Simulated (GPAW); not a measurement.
# A resonance of the Ga K edge of GaN (P6_3mc) against bond length

The cell was scaled uniformly, with the atoms at fixed fractional places, and the Ga K spectrum of atom 1 (1 N at 1.94 Å and 3 N at 1.95 Å (tetrahedral, site symmetry 3m) at V × 1) was computed each time (GPAW, revPBE, full core hole (charged cell), 12-atom cell with 5.5 Å between holes, 5×5×5 k points, dipole transitions, Gaussian full width 1.82 eV up to 4 eV, rising linearly to 3.5 eV at 25 eV). One of the maxima over 12 eV that can be followed through the series is drawn at random; its energy counts from each run's own zero, the lowest empty level, and is refined by a parabola through three grid points.

| volume | nearest distance R (Å) | maximum (eV) |
| --- | --- | --- |
| V × 0.94 | 1.898 | 19.73 |
| V × 0.97 | 1.918 | 19.38 |
| V × 1 | 1.937 | ? |
| V × 1.03 | 1.956 | 18.78 |
| V × 1.06 | 1.975 | 18.52 |

The database entry behind the starting cell differs from later determinations by our own check (about 0.3 % short, ideal inner coordinate), so it need not match the best structure at ambient conditions.

Q: A scattering resonance should follow E = a + b/R². Fit this to the given rows and predict the maximum at V × 1.

With x = 1/R²: 0.27759, 0.27183, 0.26137 and 0.25637 Å⁻², mean 0.26679; the mean of E is 19.102 eV. Σ(x − x̄)(E − Ē) = 0.01599 and Σ(x − x̄)² = 0.00028, so b = 57.1 eV Å² and a = 19.102 − 57.1 × 0.26679 = 3.86 eV. The line passes the given rows within 0.01 eV. At R = 1.937 Å, x = 0.26653 and E = 19.09 eV. The run gives 19.07 eV: the interpolation misses by +0.02 eV, against a total move of 1.21 eV over the series. The offset a shouldn't be read as the rule's energy origin: the zero itself moves with volume. Over so small a range of R any smooth trend fits this form. The script folds with a Gaussian, whereas the core hole's own line is a Lorentzian, so the onset is too steep and the first peak too high. The holes are only 5.5 Å apart, so the shape is probably not converged with cell size; no larger cell was run here.

Measured cost of this study's runs, whether or not they are used above (GPAW, revPBE, GaN, cutoff 500 eV), all on 4 MPI ranks of Intel Xeon Platinum 8259CL at 2.50GHz (Skylake/Cascade Lake), shared host:

| run | atoms | k-mesh | spectrum's k-mesh | empty bands | core hole | wall time |
| --- | --- | --- | --- | --- | --- | --- |
| SCF | 4 | 9×9×5 | – | – | – | 25 s |
| core-level spectrum | 12 | 4×4×4 | 5×5×5 | 84 | FCH | 2.4 min |
| core-level spectrum | 12 | 4×4×4 | 5×5×5 | 79 | FCH | 2.2 min |
| core-level spectrum | 12 | 4×4×4 | 5×5×5 | 81 | FCH | 2.3 min |
| core-level spectrum | 12 | 4×4×4 | 5×5×5 | 86 | FCH | 2.3 min |
| core-level spectrum | 12 | 4×4×4 | 5×5×5 | 89 | FCH | 2.5 min |

[Hosts, paths, dates, database ids (printed as entryN), source tags and the programs' standing remarks are cut or masked in the printed files.]

[Lists of maxima count a maximum above −3 eV only where it reaches 4 % of the highest in the window and stands out from its surroundings by 2 % of it (1.5 % where it reaches 55 %); shoulders and weaker maxima are passed over, and of the rest the first, up to two pre-edge ones and the few strongest are named.]
